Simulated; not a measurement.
**V_N-V_Al (+1) in a 54-atom cell of AlN (F-43m)**

Aim: the structure, spin and electronic states of V_N-V_Al in AlN (F-43m) with charge +1. The model is a cell of 54 host atoms with 1 N and 1 Al taken out.

Method: plane-wave PAW DFT, r2SCAN; relaxation and single points of a defect supercell at fixed charge in a uniform background.

**1. Set-up**

The cell holds 52 atoms: 26 Al and 26 N. Its edges and angles: a = 9.269 Å, b = 9.269 Å, c = 9.269 Å, α = 60.0°, β = 60.0°, γ = 60.0°. It derives from AlN (space group F-43m). Nearest the centre at fractional (0.375, 0.375, 0.542): Al27 at 2.38 Å, Al31 at 2.38 Å, Al43 at 2.38 Å, N12 at 2.38 Å, N24 at 2.38 Å, N28 at 2.38 Å, N16 at 3.23 Å, N10 at 3.23 Å. The cell carries charge +1.

Coordinates:

```xyz
52
Lattice="0.0000 6.5542 6.5542 6.5542 0.0000 6.5542 6.5542 6.5542 0.0000" Properties=species:S:1:pos:R:3 pbc="T T T"
Al    0.0000    0.0000    0.0000
N     1.0924    1.0924    1.0924
Al    2.1847    2.1847    0.0000
N     3.2771    3.2771    1.0924
Al    4.3695    4.3695    0.0000
N     5.4618    5.4618    1.0924
Al    2.1847    0.0000    2.1847
N     3.2771    1.0924    3.2771
Al    4.3695    2.1847    2.1847
N     5.4618    3.2771    3.2771
Al    6.5542    4.3695    2.1847
N     7.6466    5.4618    3.2771
Al    4.3695    0.0000    4.3695
N     5.4618    1.0924    5.4618
Al    6.5542    2.1847    4.3695
N     7.6466    3.2771    5.4618
Al    8.7389    4.3695    4.3695
N     9.8313    5.4618    5.4618
Al    0.0000    2.1847    2.1847
N     1.0924    3.2771    3.2771
Al    2.1847    4.3695    2.1847
N     3.2771    5.4618    3.2771
Al    4.3695    6.5542    2.1847
N     5.4618    7.6466    3.2771
Al    2.1847    2.1847    4.3695
N     3.2771    3.2771    5.4618
Al    4.3695    4.3695    4.3695
N     7.6466    7.6466    5.4618
Al    4.3695    2.1847    6.5542
N     5.4618    3.2771    7.6466
Al    6.5542    4.3695    6.5542
N     7.6466    5.4618    7.6466
Al    8.7389    6.5542    6.5542
N     9.8313    7.6466    7.6466
Al    0.0000    4.3695    4.3695
N     1.0924    5.4618    5.4618
Al    2.1847    6.5542    4.3695
N     3.2771    7.6466    5.4618
Al    4.3695    8.7389    4.3695
N     5.4618    9.8313    5.4618
Al    2.1847    4.3695    6.5542
N     3.2771    5.4618    7.6466
Al    4.3695    6.5542    6.5542
N     5.4618    7.6466    7.6466
Al    6.5542    8.7389    6.5542
N     7.6466    9.8313    7.6466
Al    4.3695    4.3695    8.7389
N     5.4618    5.4618    9.8313
Al    6.5542    6.5542    8.7389
N     7.6466    7.6466    9.8313
Al    8.7389    8.7389    8.7389
N     9.8313    9.8313    9.8313
```

Screening for the image-charge correction: ε∞ = 4.64, ε0 = 8.51, computed on the host (DFPT, PBEsol, on the r2SCAN cell), and a cell off the functional's own equilibrium shifts the ionic part.

The cell's shortest repeat is 9.3 Å.

The total moment is held at 1 μB.

**2. Relaxing the atoms, r2SCAN**

Each atom starts 0.05 Å or so off its site in a random direction: a symmetric start keeps its symmetry, and would miss off-centre moves and Jahn–Teller distortions. Forces are taken at one point at (¼, ¼, ¼). The cell holds 1 electron fewer than the neutral one, with a uniform background that keeps it neutral on the whole. The electron count is odd, so at least one spin is unpaired; this run locks the moment at 1 μB.

The input, qp1_M1.relax/input.yaml:

```yaml
crystal:
  lattice:
    - [0.0, 6.55418986, 6.55418986]
    - [6.55418986, 0.0, 6.55418986]
    - [6.55418986, 6.55418986, 0.0]
  atoms:
    - { symbol: Al, position: [0.0, 0.0, 0.0] }
    - { symbol: "N", position: [0.08333333, 0.08333333, 0.08333333] }
    - { symbol: Al, position: [0.0, 0.0, 0.33333333] }
    - { symbol: "N", position: [0.08333333, 0.08333333, 0.41666667] }
    - { symbol: Al, position: [0.0, 0.0, 0.66666667] }
    - { symbol: "N", position: [0.08333333, 0.08333333, 0.75] }
    - { symbol: Al, position: [0.0, 0.33333333, 0.0] }
    - { symbol: "N", position: [0.08333333, 0.41666667, 0.08333333] }
    - { symbol: Al, position: [0.0, 0.33333333, 0.33333333] }
    - { symbol: "N", position: [0.08333333, 0.41666667, 0.41666667] }
    - { symbol: Al, position: [0.0, 0.33333333, 0.66666667] }
    - { symbol: "N", position: [0.08333333, 0.41666667, 0.75] }
    - { symbol: Al, position: [0.0, 0.66666667, 0.0] }
    - { symbol: "N", position: [0.08333333, 0.75, 0.08333333] }
    - { symbol: Al, position: [0.0, 0.66666667, 0.33333333] }
    - { symbol: "N", position: [0.08333333, 0.75, 0.41666667] }
    - { symbol: Al, position: [0.0, 0.66666667, 0.66666667] }
    - { symbol: "N", position: [0.08333333, 0.75, 0.75] }
    - { symbol: Al, position: [0.33333333, 0.0, 0.0] }
    - { symbol: "N", position: [0.41666667, 0.08333333, 0.08333333] }
    - { symbol: Al, position: [0.33333333, 0.0, 0.33333333] }
    - { symbol: "N", position: [0.41666667, 0.08333333, 0.41666667] }
    - { symbol: Al, position: [0.33333333, 0.0, 0.66666667] }
    - { symbol: "N", position: [0.41666667, 0.08333333, 0.75] }
    - { symbol: Al, position: [0.33333333, 0.33333333, 0.0] }
    - { symbol: "N", position: [0.41666667, 0.41666667, 0.08333333] }
    - { symbol: Al, position: [0.33333333, 0.33333333, 0.33333333] }
    - { symbol: "N", position: [0.41666667, 0.41666667, 0.75] }
    - { symbol: Al, position: [0.33333333, 0.66666667, 0.0] }
    - { symbol: "N", position: [0.41666667, 0.75, 0.08333333] }
    - { symbol: Al, position: [0.33333333, 0.66666667, 0.33333333] }
    - { symbol: "N", position: [0.41666667, 0.75, 0.41666667] }
    - { symbol: Al, position: [0.33333333, 0.66666667, 0.66666667] }
    - { symbol: "N", position: [0.41666667, 0.75, 0.75] }
    - { symbol: Al, position: [0.66666667, 0.0, 0.0] }
    - { symbol: "N", position: [0.75, 0.08333333, 0.08333333] }
    - { symbol: Al, position: [0.66666667, 0.0, 0.33333333] }
    - { symbol: "N", position: [0.75, 0.08333333, 0.41666667] }
    - { symbol: Al, position: [0.66666667, 0.0, 0.66666667] }
    - { symbol: "N", position: [0.75, 0.08333333, 0.75] }
    - { symbol: Al, position: [0.66666667, 0.33333333, 0.0] }
    - { symbol: "N", position: [0.75, 0.41666667, 0.08333333] }
    - { symbol: Al, position: [0.66666667, 0.33333333, 0.33333333] }
    - { symbol: "N", position: [0.75, 0.41666667, 0.41666667] }
    - { symbol: Al, position: [0.66666667, 0.33333333, 0.66666667] }
    - { symbol: "N", position: [0.75, 0.41666667, 0.75] }
    - { symbol: Al, position: [0.66666667, 0.66666667, 0.0] }
    - { symbol: "N", position: [0.75, 0.75, 0.08333333] }
    - { symbol: Al, position: [0.66666667, 0.66666667, 0.33333333] }
    - { symbol: "N", position: [0.75, 0.75, 0.41666667] }
    - { symbol: Al, position: [0.66666667, 0.66666667, 0.66666667] }
    - { symbol: "N", position: [0.75, 0.75, 0.75] }
  host:
    repeats: [3, 3, 3]
    atoms:
      - { symbol: Al, position: [0.0, 0.0, 0.0] }
      - { symbol: "N", position: [0.25, 0.25, 0.25] }
total_charge: 1
basis:
  ecutwfc: 500
  xc_grid: 2
hamiltonian:
  xc: r2scan
  pseudopotentials: { kind: paw, paw: { folder: soft_1 } }
kpoints:
  mp_grid: { grid: [1, 1, 1], shift: [0.25, 0.25, 0.25] }
magnetization:
  spin_polarized: true
  initial_magnetization: 1
  spin_locking: { lock_magnetization: hard }
scf:
  occupations: { method: fixed }
  max_iter: 80
output:
  forces: true
  charged_corrections:
    epsilon: 4.64
    static_epsilon: 8.51
    defect_position: [0.375, 0.375, 0.541667]
relax:
  f_tol: 0.02
  max_steps: 80
  random_displacement: { amplitude: 0.05, seed: 3566 }
checkpoint:
  write: "../qp1_M1.relax.run"
  compress: false
  write_wavefunctions: true
  write_every: 100000
```

Started as:

```console
> dft run input.yaml --threads 4 --pin off --max-ram 7536MiB --backend cpu --events-out ev --progress --plain --runs-dir out
```

Numbers of over 12 decimals in the logs are rounded to 6 here.

Log:

```text
[... repeated set-up lines and file paths are left out, and long positions are rounded to six places ...]
Warning: This run holds its total moment fixed (magnetization.spin_locking.lock_magnetization: hard) and mixes its density by anderson or broyden (scf.mixing.algorithm, typed or taken by auto). [...]
Engine: dft, aarch64-unknown-linux-gnu
Pseudopotentials: kind: paw
Pseudopotential: Al, paw, valence charge 3, recommended cutoff 500 eV (meta_gga), soft_1/Al.paw
Pseudopotential: N, paw, valence charge 5, recommended cutoff 500 eV (meta_gga), soft_1/N.paw
Functional definition: r2SCAN
  parameter k0 = 0.174
  parameter k1 = 0.065
  parameter a1 = 4.9479
  exchange = r2scan_x(k0 = k0, k1 = k1, a1 = a1)
  correlation = r2scan_c
Crystal: 52 atoms, lattice volume = 563.102 Å³
Basis set: ecut = 500 eV, 14331 PW (Γ), exchange–correlation on 144×144×144 points (8 copies of the dense FFT grid, shifted against one another)
Bands: 156, of which v1, the nominal top of the filled ones, is band 104 counted from 1 (103 counted from 0)
Symmetry: 1 space group operations
k-points: 1
Non-local potential: Al, projectors of the file, l = 0: 2, l = 1: 2, l = 2: 1
Non-local potential: N, projectors of the file, l = 0: 2, l = 1: 2, l = 2: 1
PAW form: soft (Blöchl's): semilocal exchange-correlation on the pseudo side does not see the compensation charge
PAW frozen core: Al, regenerated for the run's functional (the file was generated under x = pbe(κ = 0.804, μ = 0.219515), c = pbe(β = 0.066725))
PAW frozen core: N, regenerated for the run's functional (the file was generated under x = pbe(κ = 0.804, μ = 0.219515), c = pbe(β = 0.066725))
PAW one-centre angular grid: Al, 302 points (default); XC on 160 Gauss nodes
PAW one-centre angular grid: N, 302 points (default); XC on 160 Gauss nodes
Initial density: superposition of atomic densities (chi_scale 0.1, normalization cell, long waves kept (reshape's long-wave potential 0.15 eV rms))
Starting moments: Σ|m| = 1 μB on 52 of 52 sites
Initial wavefunctions: pseudopotential atomic-orbital guess
Functional: x = r2scan, c = r2scan; τ floored in thin density (d = 2e-4 eV/Å³)
SCF iter   1: F=—  HF=-24165.700592 eV  |F-HF|=—  |Δ(HF+E_count)|=         —  Δρ=6.99e-2 (↑6.97e-2 ↓6.99e-2)  dr2=1.44e2  dr2_τ=3.68e0  dr2_m=3.36e-1  M=1.000 μB ∫|m|=1.014 μB  β_m=1.20  ethr=3.10e-3  ⟨swp⟩=5.0  Hψ=1032  notcnv=0  defer=100
preconditioner: auto → Resta (q_TF=auto, 2.309 Å⁻¹)  ε∞=3.3  [insulator: Δε(μ)=0.183 eV  Ē_g=14.917 eV  n_scr=112 (ndim 8)  ℏωp=22.5 eV  f_vac=0.000  ε∞_Penn≈3.3]
spin=Collinear: Resta preconditioning applied to the charge; magnetization (m = ρ↑ − ρ↓) channel mixes plain (no charge-response kernel on spin).
SCF iter   2: F=—  HF=-24137.897590 eV  |F-HF|=—  |Δ(HF+E_count)|=    2.78e1  Δρ=3.70e-2 (↑3.70e-2 ↓3.61e-2)  dr2=3.73e1  dr2_τ=4.12e-1  dr2_m=7.46e-2  M=1.000 μB ∫|m|=1.665 μB  β_m=1.20  ethr=3.10e-3  ⟨swp⟩=3.0  Hψ=549  notcnv=0  defer=101  κ⁻¹=1.0e0(r=1)
SCF iter   3: F=—  HF=-24134.253069 eV  |F-HF|=—  |Δ(HF+E_count)|=    3.64e0  Δρ=2.40e-2 (↑2.40e-2 ↓2.07e-2)  dr2=1.13e1  dr2_τ=2.32e-1  dr2_m=1.86e-1  M=1.000 μB ∫|m|=2.624 μB  β_m=1.20  ethr=3.10e-3  ⟨swp⟩=2.5  Hψ=484  notcnv=0  defer=97  κ⁻¹=3.7e-1(r=2)
SCF iter   4: F=—  HF=-24134.450514 eV  |F-HF|=—  |Δ(HF+E_count)|=   1.97e-1  Δρ=1.56e-2 (↑1.56e-2 ↓1.45e-2)  dr2=3.41e0  dr2_τ=4.07e-2  dr2_m=3.82e-2  M=1.000 μB ∫|m|=3.069 μB  β_m=1.20  ethr=3.10e-3  ⟨swp⟩=2.0  Hψ=491  notcnv=0  defer=101  κ⁻¹=1.8e-2(r=3)
SCF iter   5: F=—  HF=-24134.714591 eV  |F-HF|=—  |Δ(HF+E_count)|=   2.64e-1  Δρ=9.18e-3 (↑8.07e-3 ↓9.18e-3)  dr2=9.82e-1  dr2_τ=1.31e-2  dr2_m=2.60e-2  M=1.000 μB ∫|m|=3.223 μB  β_m=1.20  ethr=1.65e-3  ⟨swp⟩=2.5  Hψ=438  notcnv=0  defer=101  κ⁻¹=3.6e-3(r=4)
SCF iter   6: F=—  HF=-24134.759501 eV  |F-HF|=—  |Δ(HF+E_count)|=   4.49e-2  Δρ=4.70e-3 (↑4.59e-3 ↓4.70e-3)  dr2=3.86e-1  dr2_τ=3.89e-3  dr2_m=1.92e-3  M=1.000 μB ∫|m|=3.246 μB  β_m=1.20  ethr=4.75e-4  ⟨swp⟩=2.5  Hψ=437  notcnv=0  defer=101  κ⁻¹=2.0e-3(r=5)
SCF iter   7: F=—  HF=-24134.788356 eV  |F-HF|=—  |Δ(HF+E_count)|=   2.89e-2  Δρ=2.50e-3 (↑2.01e-3 ↓2.50e-3)  dr2=6.09e-2  dr2_τ=1.76e-3  dr2_m=7.45e-3  M=1.000 μB ∫|m|=3.235 μB  β_m=1.20  ethr=1.87e-4  ⟨swp⟩=2.0  Hψ=389  notcnv=0  defer=101  κ⁻¹=3.7e-4(r=6)
SCF iter   8: F=—  HF=-24134.816561 eV  |F-HF|=—  |Δ(HF+E_count)|=   2.82e-2  Δρ=1.03e-3 (↑8.32e-4 ↓1.03e-3)  dr2=9.88e-3  dr2_τ=2.28e-4  dr2_m=1.35e-3  M=1.000 μB ∫|m|=3.233 μB  β_m=1.20  ethr=2.94e-5  ⟨swp⟩=2.5  Hψ=400  notcnv=0  defer=101  κ⁻¹=1.2e-4(r=7)
SCF iter   9: F=—  HF=-24134.822733 eV  |F-HF|=—  |Δ(HF+E_count)|=   6.17e-3  Δρ=4.42e-4 (↑4.42e-4 ↓4.27e-4)  dr2=2.43e-3  dr2_τ=3.63e-5  dr2_m=2.24e-5  M=1.000 μB ∫|m|=3.226 μB  β_m=1.20  ethr=4.77e-6  ⟨swp⟩=2.5  Hψ=495  notcnv=0  defer=101  κ⁻¹=1.6e-5(r=8)
SCF iter  10: F=—  HF=-24134.823364 eV  |F-HF|=—  |Δ(HF+E_count)|=   6.31e-4  Δρ=2.19e-4 (↑2.19e-4 ↓2.16e-4)  dr2=7.30e-4  dr2_τ=8.27e-6  dr2_m=7.64e-6  M=1.000 μB ∫|m|=3.220 μB  β_m=1.20  ethr=1.17e-6  ⟨swp⟩=2.0  Hψ=387  notcnv=0  defer=101  κ⁻¹=9.5e-6(r=8)
[...]
relax step   5: F+E_penalty+E_count = -24137.36330097 eV  Δ(F+E_penalty+E_count) = -1.006e-2 eV  max|allowed force component| = 1.620e-2 eV/Å  Δτ_max = 0.0181 Å  (10 SCF iters, accepted)
NSCF: frozen V_eff on 1 k-points
the band table was solved once a step of the walk had ended and its energy, with any forces and stress, was formed, with the checks that follow a solve (1902 applications of the Hamiltonian). They found nothing against the state; [...]
iter 1 solved again at ethr=2.03e-11 eV; its pass at ethr=3.10e-3 eV (dr2=4.19e-8 eV) is discarded
SCF iter   1: F=—  HF=-24137.363301 eV  |F-HF|=—  |Δ(HF+E_count)|=         —  Δρ=1.81e-6 (↑1.64e-6 ↓1.81e-6)  dr2=4.19e-8  dr2_τ=4.60e-10  dr2_m=5.06e-10  M=1.000 μB ∫|m|=3.149 μB  β_m=1.20  ethr=2.03e-11  ⟨swp⟩=1.0  Hψ=870  notcnv=0
SCF iter   2: F=-24137.363301 eV  HF=-24137.363301 eV  |F-HF|=1.55e-8  |Δ(HF+E_count)|=   1.43e-8  Δρ=1.29e-6 (↑1.25e-6 ↓1.29e-6)  dr2=2.30e-8  dr2_τ=2.49e-10  dr2_m=3.67e-11  M=1.000 μB ∫|m|=3.149 μB  ethr=2.02e-11  ⟨swp⟩=3.0  Hψ=607  notcnv=0
SCF 6 converged in 2 iterations: F = -24137.363301 eV  dr2 = 2.30e-8
NSCF: frozen V_eff on 1 k-points
the band table was solved once a step of the walk had ended and its energy, with any forces and stress, was formed, with the checks that follow a solve (1274 applications of the Hamiltonian). They found nothing against the state; [...]
SCF converged after 2 iterations
Stability not checked: this state was not tested for a lower state beside it, because the mixer in use, unlike msr1, does not test its closes by its own steps (another_mixer; see scf.mixing.algorithm and scf.lower_state_search)
Magnetization: 1.0000 μB (104.0000 up, 103.0000 down)
Absolute magnetization: 3.1558 μB (∫|ρ↑−ρ↓|, with the PAW one-centre terms)
Spin contamination: 0.9618 ħ² per cell (⟨S²⟩ above its minimum at these occupations)
Per-site moments (μB) at R_I (Å): [(3.425950594505937e-5, 0.778759), (-0.00305389, 0.773222), (-0.00252525, 0.773222), [... 49 left out ...]
Free energy (F): -24137.363301 eV
Harris-Foulkes:  -24137.363301 eV  (|F-HF|=1.55e-8)
Internal energy: -24137.363301 eV  (E = F + TS)
E sigma→0 (E₀):  -24137.363301 eV
Fermi energy:    7.000028 (↑ 6.422730, ↓ 7.000028) eV
--- Per-component energies (eV) ---
  E_band       = 204.176773
  E_kinetic    = 4084.212256
  E_local      = -6030.284610  (includes V_loc(G=0)·N_el)
  E_nonlocal   = 1134.855604
  E_hartree    = 2267.521637
  E_xc         = -2488.140784
  E_vxc        = -3042.848026  (∫ρ·V_xc dr)
  E_paw        = -15729.261844  (= ΣΔE_a)
  E_vpaw       = -639.416772  (= ΣTr[D̂ρ^β])
  E_aug_tail   = -0.000197  (compensation charges beyond the density's cutoff)
  E_vtau       = 162.615414  (kinetic-family band-sum trace: ∫τ·v_τ [+ j·A + Jᵃ·Aᵃ] dr)
  E_ewald      = -7373.933866
  E_core_change = -2.331495  (= ΣΔE_core)
  E_smearing   = -0.000000  (= −TS)
  E_closure    = -0.000000  (closes the sum)
  E_deformation_potential = 16.560976  (in the stress; not in F)
  Σ components = -24137.363301   (vs F -24137.363301, Δ=0.00e0)
--- Forces (eV/Å), atoms counted from 1 ---
  atom   1  Al     0.00011774     0.00080183    -0.00050765
  atom   2  N      0.00190834    -0.00313675    -0.00126854
  [... 9 atoms left out ...]
  atom  12  N      0.00960887    -0.00519497    -0.01085790
  [... 3 atoms left out ...]
  atom  16  N     -0.00455064     0.00325403    -0.00478390
  [... 7 atoms left out ...]
  atom  24  N      0.00474637    -0.00641235     0.00472689
  [... 2 atoms left out ...]
  atom  27  Al    -0.00608469    -0.00262669    -0.00383122
  atom  28  N      0.00325770    -0.00198746     0.00232338
  [... 2 atoms left out ...]
  atom  31  Al    -0.00577178    -0.00005010     0.00113806
  [... 1 atom left out ...]
  atom  33  Al    -0.00035678    -0.00074104     0.00340969
  [... 5 atoms left out ...]
  atom  39  Al     0.00983203    -0.01079881    -0.01481516
  [... 3 atoms left out ...]
  atom  43  Al     0.00232332     0.00111839    -0.00776392
  [... 1 atom left out ...]
  atom  45  Al     0.00122828    -0.00034891    -0.00613872
  [... 7 atoms left out ...]
  max |Σ_I F_I| component: 1.10e-2 eV/Å
--- Charged-cell corrections in eV (Makov–Payne, q = +1.000 e, ε = 8.510) ---
  F (periodic)     = -24137.363301  (uncorrected; the corrections below are reported, never added to it)
  E_corr1          = +0.295917  (monopole, q²α_M/2εL)
  F Makov-Payne    = -24137.067384  (F + E_corr1; no measured alignment; for a localised charge, not one spread in a band: unchecked)
  no potential alignment in this run, which stands beside a crystal: run the host's input off dft write-host-input, and read the two finished runs by dft place-levels (neither reads a slab, a wire or a sheet, whose cell leaves a vacuum)
--- Band table (eV) ---
  k-point 0 ↑: bands = ["-9.3862", "-8.6916", "-8.3585", "-8.2846", [... 148 left out ...] "17.5390", "17.5481", "17.5866", "17.9386"]
  k-point 0 ↓: bands = ["-9.3494", "-8.6573", "-8.3645", "-8.2549", [... 148 left out ...] "17.5638", "17.5965", "17.6400", "17.9754"]
--- Relaxed structure (5 steps of the walk, 4 accepted, 0 SCFs on fresh bases) ---
  F+E_penalty+E_count = -24137.36330097 eV   max|allowed force component| = 1.620e-2 eV/Å
  atoms:
    - { symbol: Al, position: [-0.000721, 0.000202, -5.127393189278186e-5] }
    - { symbol: N, position: [0.082238, 0.083180, 0.085284] }
    [... 9 atoms left out ...]
    - { symbol: N, position: [0.058332, 0.425558, 0.758421] }
    [... 3 atoms left out ...]
    - { symbol: N, position: [0.083156, 0.749630, 0.417189] }
    [... 7 atoms left out ...]
    - { symbol: N, position: [0.425215, 0.057324, 0.759236] }
    [... 2 atoms left out ...]
    - { symbol: Al, position: [0.325752, 0.326719, 0.327532] }
    - { symbol: N, position: [0.426553, 0.427174, 0.760815] }
    [... 2 atoms left out ...]
    - { symbol: Al, position: [0.326041, 0.686424, 0.327080] }
    [... 1 atom left out ...]
    - { symbol: Al, position: [0.329600, 0.669596, 0.667419] }
    [... 5 atoms left out ...]
    - { symbol: Al, position: [0.667158, 0.001419, 0.667278] }
    [... 3 atoms left out ...]
    - { symbol: Al, position: [0.685833, 0.327192, 0.326547] }
    [... 1 atom left out ...]
    - { symbol: Al, position: [0.669008, 0.330510, 0.667200] }
    [... 7 atoms left out ...]
```

Elapsed: 3 min, on 4 threads of Arm Neoverse N1, shared host; peak memory 1.7 GiB; 12 min of CPU time.

Relaxation path:

| step | energy less that of the first step (eV) | largest force component (eV/Å) |
| --- | --- | --- |
| 1 | 0.0000 | 2.3287 |
| 2 | -1.9243 | 1.1971 |
| 3 | -2.5296 | 0.2679 |
| 4 | -2.5284 | 0.2995 |
| 5 | -2.5397 | 0.0162 |

Relaxation step 4 was tried and not accepted.

The atoms that moved most (Å, from the sites as typed, ahead of the random displacement, the mean shift of all atoms taken out):

| atom | dx | dy | dz | length |
| --- | --- | --- | --- | --- |
| N28 | 0.134 | 0.135 | 0.137 | 0.234 |
| N24 | -0.116 | 0.116 | -0.111 | 0.198 |
| N12 | 0.108 | -0.109 | -0.103 | 0.184 |
| Al27 | -0.087 | -0.088 | -0.090 | 0.153 |
| Al43 | -0.091 | 0.081 | 0.088 | 0.150 |
| Al31 | 0.083 | -0.089 | 0.085 | 0.148 |
| Al25 | -0.004 | -0.004 | -0.031 | 0.031 |
| Al45 | -0.021 | 0.018 | 0.000 | 0.028 |

The largest force component ends at 0.0162 eV/Å, within the tolerance of 0.02 eV/Å. The energy fell by 2.54 eV, counted from the randomly displaced start.

The atoms nearest to the centre after the run:

| atom | distance (Å) |
| --- | --- |
| Al43 | 2.517 |
| Al31 | 2.519 |
| Al27 | 2.519 |
| N12 | 2.557 |
| N24 | 2.566 |
| N28 | 2.602 |
| N38 | 3.219 |
| N22 | 3.220 |
| N44 | 3.222 |
| N10 | 3.224 |
| N32 | 3.225 |
| Al39 | 3.229 |
| N16 | 3.229 |
| Al17 | 3.233 |
| Al11 | 3.234 |
| Al23 | 3.235 |

[end of part 1 of 2]

[Logs are printed without paths, hosts, clocks, repeated set-up lines and the standing remarks that a program may print on its own settings, such as how far it seeks lower states.]

[Hosts, paths, dates, database ids (printed as entryN), source tags and the programs' standing remarks are cut or masked in the printed files.]

[A defect's name tells the site on which it was built; relaxed atoms can leave that site.]

[For some hosts the program warned that the k-mesh of the response run may be too coarse for force constants and the static dielectric constant; such warnings are not shown here.]
